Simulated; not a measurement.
**V_Mg in Li6MgBr8 (Fm-3m), charge +1**

One charge state (+1) of a vacancy in Li6MgBr8 (Fm-3m), run in a cell of 60 host atoms with 1 Mg taken out.

Method: plane-wave PAW DFT, PBEsol and r2SCAN; relaxation and single points of a defect supercell at fixed charge in a uniform background.

Most raw output is cut from this account.

### Step 1. The starting structure

The cell holds 59 atoms: 24 Li, 3 Mg and 32 Br. Cell: a = 10.847 Å, b = 10.847 Å, c = 10.847 Å, α = 90.0°, β = 90.0°, γ = 90.0°. It derives from Li6MgBr8 (space group Fm-3m). Nearest the centre at fractional (0.500, 0.000, 0.500): Br54 at 2.66 Å, Br46 at 2.66 Å, Br40 at 2.66 Å, Br38 at 2.66 Å, Br50 at 2.66 Å, Br59 at 2.66 Å, Li3 at 3.84 Å, Li7 at 3.84 Å. The cell carries charge +1.

The host's dielectric constants go in as inputs: 3.52 for the electrons alone, 11.03 with the ions, from a response run on this crystal (DFPT, PBEsol) at that run's own cell.

The cell's shortest repeat is 10.8 Å.

The total moment is held at 3 μB.

### Step 2. Geometry, PBEsol

Each atom starts 0.05 Å or so off its site in a random direction: a symmetric start keeps its symmetry, and would miss off-centre moves and Jahn–Teller distortions. Forces are taken at one point at (¼, ¼, ¼). The cell holds 1 electron fewer than the neutral one, with a uniform background that keeps it neutral on the whole. The moment is locked at 3 μB to get this spin state; other moments, where tried, are runs of their own.

qp1_M3.relax/input.yaml reads:

```yaml
crystal:
  lattice:
    - [10.84714592, 0.0, 0.0]
    - [0.0, 10.84714592, 0.0]
    - [0.0, 0.0, 10.84714592]
  atoms:
    - { symbol: Li, position: [0.25, 0.0, 0.25] }
    - { symbol: Li, position: [0.25, 0.5, 0.75] }
    - { symbol: Li, position: [0.75, 0.0, 0.75] }
    - { symbol: Li, position: [0.75, 0.5, 0.25] }
    - { symbol: Li, position: [0.0, 0.25, 0.25] }
    - { symbol: Li, position: [0.0, 0.75, 0.75] }
    - { symbol: Li, position: [0.5, 0.25, 0.75] }
    - { symbol: Li, position: [0.5, 0.75, 0.25] }
[... 48 atom lines left out ...]
    - { symbol: Br, position: [0.0, 0.25505176, 0.5] }
    - { symbol: Br, position: [0.0, 0.75505176, 0.0] }
    - { symbol: Br, position: [0.5, 0.25505176, 0.0] }
    - { symbol: Br, position: [0.5, 0.75505176, 0.5] }
  supercell: [1, 1, 1]
  defects: [{ vacancy: 26 }]
total_charge: 1
basis:
  ecutwfc: 420
  xc_grid: 2
hamiltonian:
  xc: pbesol
kpoints:
  mp_grid: { grid: [1, 1, 1], shift: [0.25, 0.25, 0.25] }
magnetization:
  spin_polarized: true
  initial_magnetization: 3
  spin_locking: { lock_magnetization: hard }
scf:
  occupations: { method: fixed }
  max_iter: 60
output:
  forces: true
  charged_corrections: { epsilon: 3.52, static_epsilon: 11.03 }
relax:
  f_tol: 0.02
  max_steps: 80
  random_displacement: { amplitude: 0.05, seed: 5206 }
checkpoint:
  write: "../qp1_M3.relax.run"
  compress: false
  write_wavefunctions: true
  write_every: 100000
```

Run with:

```sh
$ dft run input.yaml --threads 4 --pin off --max-ram 7536MiB --backend cpu --events-out ev --progress --plain --runs-dir out
```

Run time: 59 s. Hardware: 4 threads of Intel Xeon 6975P-C (Granite Rapids), shared host; peak memory 2.6 GiB.

The run stopped without converging, so none of its numbers is a property of the system.

The program's message: “Error: did not converge after 60 iterations: dr2 = 1.06e-2 (threshold 3.77e-6), under the density mixer `msr1`, which `scf.mixing.algorithm: auto` chose by the deck's other keys (type `scf.mixing.algo …”

### Step 3. Relaxing the atoms

The mend: a small smearing, so that levels that cross can share an electron.

qp1_M3.relax_smeared/input.yaml, as its differences from qp1_M3.relax/input.yaml of step 2:

```diff
@@ -81,3 +81,3 @@
 scf:
-  occupations: { method: fixed }
+  occupations: { method: fermi_dirac, width: 0.01 }
   max_iter: 60
@@ -91,3 +91,3 @@
 checkpoint:
-  write: "../qp1_M3.relax.run"
+  write: "../qp1_M3.relax_smeared.run"
   compress: false
```

The job ended after 74 s (4 threads; peak memory 3 GiB; 4.8 min of CPU time).

The steps of the relaxation:

```
step  energy less that of the first step (eV)  largest force component (eV/Å)
   1                                   0.0000                          0.2469
   2                                  -0.0205                          0.2526
   3                                  -0.1897                          0.0410
   4                                  -0.1964                          0.0131
```

The atoms that moved most (Å, from the sites as typed, ahead of the random displacement, the mean shift of all atoms taken out):

```
atom      dx      dy      dz  length
Li12  -0.004   0.068  -0.064   0.093
Li11   0.002  -0.065   0.064   0.091
Li21   0.054  -0.052   0.010   0.075
Li24  -0.056   0.045  -0.012   0.073
Li13   0.051   0.007  -0.051   0.073
Br59  -0.032   0.013  -0.059   0.068
Br38   0.037  -0.019   0.051   0.066
Li15  -0.044  -0.008   0.044   0.063
```

The largest force component ends at 0.0131 eV/Å, within the tolerance of 0.02 eV/Å. The energy fell by 0.20 eV, counted from the randomly displaced start.

Neighbours of the ideal centre at the end:

```
atom  distance (Å)
Br46         2.621
Br40         2.623
Br38         2.639
Br50         2.641
Br59         2.644
Br54         2.654
Li12         3.741
Li11         3.745
Li21         3.759
Li13         3.760
Li24         3.765
Li15         3.775
 Li1         3.803
```

### Step 4. Single point

Defect states can disperse in a cell of this size, so the energy is taken again at a 2×2×2 shifted mesh, on the relaxed structure. This run also reports how far each state near the gap is spread, and the spin density at the nuclei.

The sampling is now a 2×2×2 shifted mesh.

qp1_M3.point/input.yaml reads:

```yaml
crystal:
  checkpoint: "../qp1_M3.relax_smeared.run"
  host: checkpoint
total_charge: 1
basis:
  ecutwfc: 420
  xc_grid: 2
hamiltonian:
  xc: pbesol
kpoints:
  mp_grid: { grid: [2, 2, 2], shift: [0.5, 0.5, 0.5] }
magnetization:
  spin_polarized: true
  initial_magnetization: 3
  spin_locking: { lock_magnetization: hard }
scf:
  occupations: { method: fermi_dirac, width: 0.01 }
  max_iter: 60
output:
  forces: true
  eigenvalues: true
  charged_corrections:
    epsilon: 3.52
    static_epsilon: 11.03
    defect_position: [0.5, 0.0, 0.5]
  eigenstates: { localisation: true }
  populations: true
  efg: {}
checkpoint:
  read: "../qp1_M3.relax_smeared.run"
  write: "../qp1_M3.point.run"
  compress: false
  write_wavefunctions: false
  write_every: 100000
```

Run time: 2 min. Hardware: 4 threads; peak memory 5.4 GiB.

Under PBEsol at a 2×2×2 shifted mesh the largest force component on this structure is 0.03 eV/Å.

States next to the filling edge at the first k-point, on the run's own zero (eigenstates.tsv). The participation number counts the atoms that a state is spread over, of 59; bands count from 0.

```
spin  band  energy (eV)  occupation  participation  largest share on  share
down   155        1.949        1.00           29.5              Br57   0.05
down   156        2.037        1.00           25.9              Br33   0.07
down   157        2.041        1.00           26.8              Br30   0.07
down   158        2.059        1.00           13.6              Br46   0.12
down   159        2.079        1.00           32.0              Br32   0.04
down   160        2.282        0.42           13.6              Br40   0.16
down   161        2.297        0.14           10.9              Br38   0.16
down   162        2.314        0.03           11.2              Br50   0.17
down   163        2.319        0.02            9.3              Br46   0.22
down   164        7.584        0.00           30.8              Mg26   0.08
down   165        8.019        0.00           56.6              Li16   0.02
  up   158        1.925        1.00           33.3              Br40   0.07
  up   159        2.031        1.00           31.1              Br32   0.05
  up   160        2.052        1.00           29.9              Br38   0.06
  up   161        2.057        1.00           29.4              Br40   0.07
  up   162        2.132        1.00           35.9              Br59   0.04
  up   163        2.135        1.00           35.7              Br40   0.04
  up   164        7.566        0.00           30.7              Mg26   0.08
  up   165        8.008        0.00           56.7              Li16   0.02
  up   166        8.122        0.00           44.7              Mg27   0.06
  up   167        8.361        0.00           10.9              Mg27   0.24
  up   168        8.361        0.00           10.9              Mg25   0.23
```

Löwdin populations of the atoms near the centre, and their excess over far atoms of the same element, which can also hold differences between inequivalent host sites (the log counts sites from 0):

```
atom  distance from the centre (Å)  electrons  excess
Br46                          2.62      7.340  -0.185
Br40                          2.62      7.345  -0.180
Br38                          2.64      7.339  -0.186
Br50                          2.64      7.340  -0.185
Br59                          2.64      7.341  -0.184
Br54                          2.65      7.343  -0.182
Li12                          3.74      2.390  -0.004
Li11                          3.74      2.390  -0.004
```

The largest moments in the atoms' spheres: Br38 0.25, Br46 0.25, Br50 0.25, Br59 0.25, Br54 0.25, Br40 0.24 μB.

Contact couplings A = (2/3) μ0 ge μB gN μN ρs / (2S h), for each element's most abundant magnetic isotope:

```
atom  isotope  distance from the centre (Å)  contact spin density (e/Å³)  A (MHz)
Br30     79Br                          4.74                      -0.0270     -1.5
Br33     79Br                          4.74                      -0.0268     -1.5
Br31     79Br                          4.70                      -0.0263     -1.5
Br32     79Br                          4.69                      -0.0262     -1.5
Br34     79Br                          4.68                      -0.0258     -1.4
Br29     79Br                          4.67                      -0.0257     -1.4
Br35     79Br                          4.67                      -0.0256     -1.4
Br28     79Br                          4.67                      -0.0255     -1.4
Br54     79Br                          2.65                      -0.0205     -1.1
Br59     79Br                          2.64                      -0.0143     -0.8
```

### Step 5. Single point, r2SCAN

r2SCAN on the same structure is run to see how far the result rests on the functional, though not on the errors that semilocal functionals share; the sampling changes too, to one point at (¼, ¼, ¼), so differences hold both changes.

The sampling is now one point at (¼, ¼, ¼).

qp1_M3.r2scan/input.yaml reads:

```yaml
crystal:
  checkpoint: "../qp1_M3.relax_smeared.run"
  host: checkpoint
total_charge: 1
basis:
  ecutwfc: 500
  xc_grid: 2
hamiltonian:
  xc: r2scan
kpoints:
  mp_grid: { grid: [1, 1, 1], shift: [0.25, 0.25, 0.25] }
magnetization:
  spin_polarized: true
  initial_magnetization: 3
  spin_locking: { lock_magnetization: hard }
scf:
  occupations: { method: fermi_dirac, width: 0.01 }
  max_iter: 60
output:
  forces: true
  eigenvalues: true
  charged_corrections:
    epsilon: 3.52
    static_epsilon: 11.03
    defect_position: [0.5, 0.0, 0.5]
checkpoint:
  write: "../qp1_M3.r2scan.run"
  compress: false
  write_wavefunctions: false
  write_every: 100000
```

It took 85 s on 4 threads; peak memory 4.1 GiB; 5.4 min of CPU time.

Under r2SCAN at one point at (¼, ¼, ¼) the largest force component on this structure is 0.03 eV/Å. Filled and empty levels lie 0.02 eV apart, against 0.01 eV under PBEsol at the same k-points.

The largest moments in the atoms' spheres: Br38 0.28, Br59 0.28, Br50 0.27, Br54 0.27, Br46 0.26, Br40 0.26 μB.

### Step 6. A run that was set up wrongly

The same state is set up once more, with less care.

qp1_M3.try0/input.yaml reads:

```yaml
crystal:
  lattice:
    - [10.84714592, 0.0, 0.0]
    - [0.0, 10.84714592, 0.0]
    - [0.0, 0.0, 10.84714592]
  atoms:
    - { symbol: Li, position: [0.25234468, -0.0024027, 0.25181319] }
    - { symbol: Li, position: [0.25025536, 0.50030585, 0.74956356] }
[... 8 atom lines left out ...]
    - { symbol: Li, position: [0.50051039, 0.24408361, 0.25583221] }
    - { symbol: Li, position: [0.49995838, 0.75629137, 0.74401951] }
    - { symbol: Li, position: [0.25495696, 0.00070478, 0.74517154] }
[... 1 atom line left out ...]
    - { symbol: Li, position: [0.74620166, -0.00067555, 0.25400174] }
[... 5 atom lines left out ...]
    - { symbol: Li, position: [0.25522649, 0.24524913, 0.50087277] }
[... 2 atom lines left out ...]
    - { symbol: Li, position: [0.74511467, 0.75423876, 0.49884471] }
[... 13 atom lines left out ...]
    - { symbol: Br, position: [0.50369333, 0.24322317, 0.5045894] }
[... 1 atom line left out ...]
    - { symbol: Br, position: [0.25818133, -0.0027075, 0.49769478] }
[... 5 atom lines left out ...]
    - { symbol: Br, position: [0.74157568, 0.00306767, 0.50199421] }
[... 3 atom lines left out ...]
    - { symbol: Br, position: [0.49875894, -0.00474627, 0.25656204] }
[... 3 atom lines left out ...]
    - { symbol: Br, position: [0.5029636, 0.00514627, 0.74457867] }
[... 4 atom lines left out ...]
    - { symbol: Br, position: [0.49735094, 0.75633454, 0.49449227] }
  host:
    repeats: [1, 1, 1]
    atoms:
      - { symbol: Li, position: [0.25, 0.0, 0.25] }
      - { symbol: Li, position: [0.25, 0.5, 0.75] }
      # ... 58 more atoms of the perfect host
total_charge: 1
basis:
  ecutwfc: 420
  xc_grid: 2
hamiltonian:
  xc: pbesol
  hubbard: { sites: [{ species: Li, l: f, u_eff: 4.0 }] }
kpoints:
  mp_grid: { grid: [1, 1, 1], shift: [0.25, 0.25, 0.25] }
magnetization:
  spin_polarized: true
  initial_magnetization: 3
  spin_locking: { lock_magnetization: hard }
scf:
  occupations: { method: fermi_dirac, width: 0.01 }
  max_iter: 75
output:
  forces: true
  eigenvalues: true
  charged_corrections:
    epsilon: 3.52
    static_epsilon: 11.03
    defect_position: [0.5, 0.0, 0.5]
```

Run time: 0.1 s. Hardware: 4 threads; peak memory 0.1 GiB.

The input was rejected at the start.

The program's message: “Error: inconsistent input (hamiltonian.hubbard.sites[].l, hamiltonian.hubbard.sites[].shell): the file of Li doesn't list 4f, and it can't be added: PBE doesn't bind the shell 4f of the free atom, who …”

The fault put into the input: a U on a shell that isn't there.

What was changed: hamiltonian.hubbard = {"sites": [{"species": "Li", "l": "f", "u_eff": 4.0}]}.

From the caveats of place-levels on the PBEsol run of this state at a 2×2×2 shifted mesh, each cut to its opening words:

- charge +1 (3 μB): it parts from the run at its places by a charge that spreads by about 2.6 Å along one vector (1.9 Å or more is wide), by its potential at epsilon 3.52, taken [...]
- charge +1 (3 μB): its displacements don't fall off away from the defect: farther atoms stand 0.021 Å off the host's places

### Step 7. Outcome

```
charge                                                                 : +1
total moment                                                           : 3.00 μB, locked in the input
energy gained in the first finished relaxation of this state as set up : 0.20 eV, from the randomly displaced start
largest displacement from the ideal sites (PBEsol)                     : 0.09 Å
atoms nearest to the centre (PBEsol)                                   : Br 2.62, Br 2.62, Br 2.64, Br 2.64, Br 2.64, Br 2.65 Å
states at the filling edge                                             : filled in part
largest moment in an atom's sphere                                     : 0.25 μB on Br38; 5 others come within a tenth of that
largest moment in an atom's sphere                                     : 0.28 μB on Br38; 5 others come within a tenth of that
```

In words: At charge +1 the cell relaxes by 0.20 eV from its start (a figure that depends in part on that start) in its first finished relaxation; after the last one (PBEsol) atoms stand up to 0.09 Å from the ideal sites. place-levels (PBEsol) holds charge +1 at 3 μB (lowest) and 1 μB (0.04 eV over the lowest), and puts (+1/0) at 0.01 eV above the valence top, with a gap of 4.68 eV. The energy fell by 0.196 eV from the randomly displaced start; against the sites as typed, Li12 ends farthest off, by 0.09 Å, once the mean shift is taken out. Against a neutral run at the same places, place-levels reads the difference in charge as wide (2.61 Å where it is widest against the cell, wide from 1.88 Å); the carrier so read can be that of either run. Under PBEsol at a 2×2×2 shifted mesh, some levels at the filling edge are filled in part, under a smearing of 0.01 eV. Under PBEsol the spin or a carrier reads as spread out; as far as it is, those hyperfine couplings shrink as the cell grows and aren't those of a centre alone. Fixed occupations did not converge here, and a width of 0.01 eV did. What this leaves open: PBEsol makes the gap too small and tends to spread out bound carriers.

[Logs are printed without paths, hosts, clocks, repeated set-up lines and the standing remarks that a program may print on its own settings, such as how far it seeks lower states.]

[Hosts, paths, dates, database ids (printed as entryN), source tags and the programs' standing remarks are cut or masked in the printed files.]

[A defect's name tells the site on which it was built; relaxed atoms can leave that site.]

[For some hosts the program warned that the k-mesh of the response run may be too coarse for force constants and the static dielectric constant; such warnings are not shown here.]
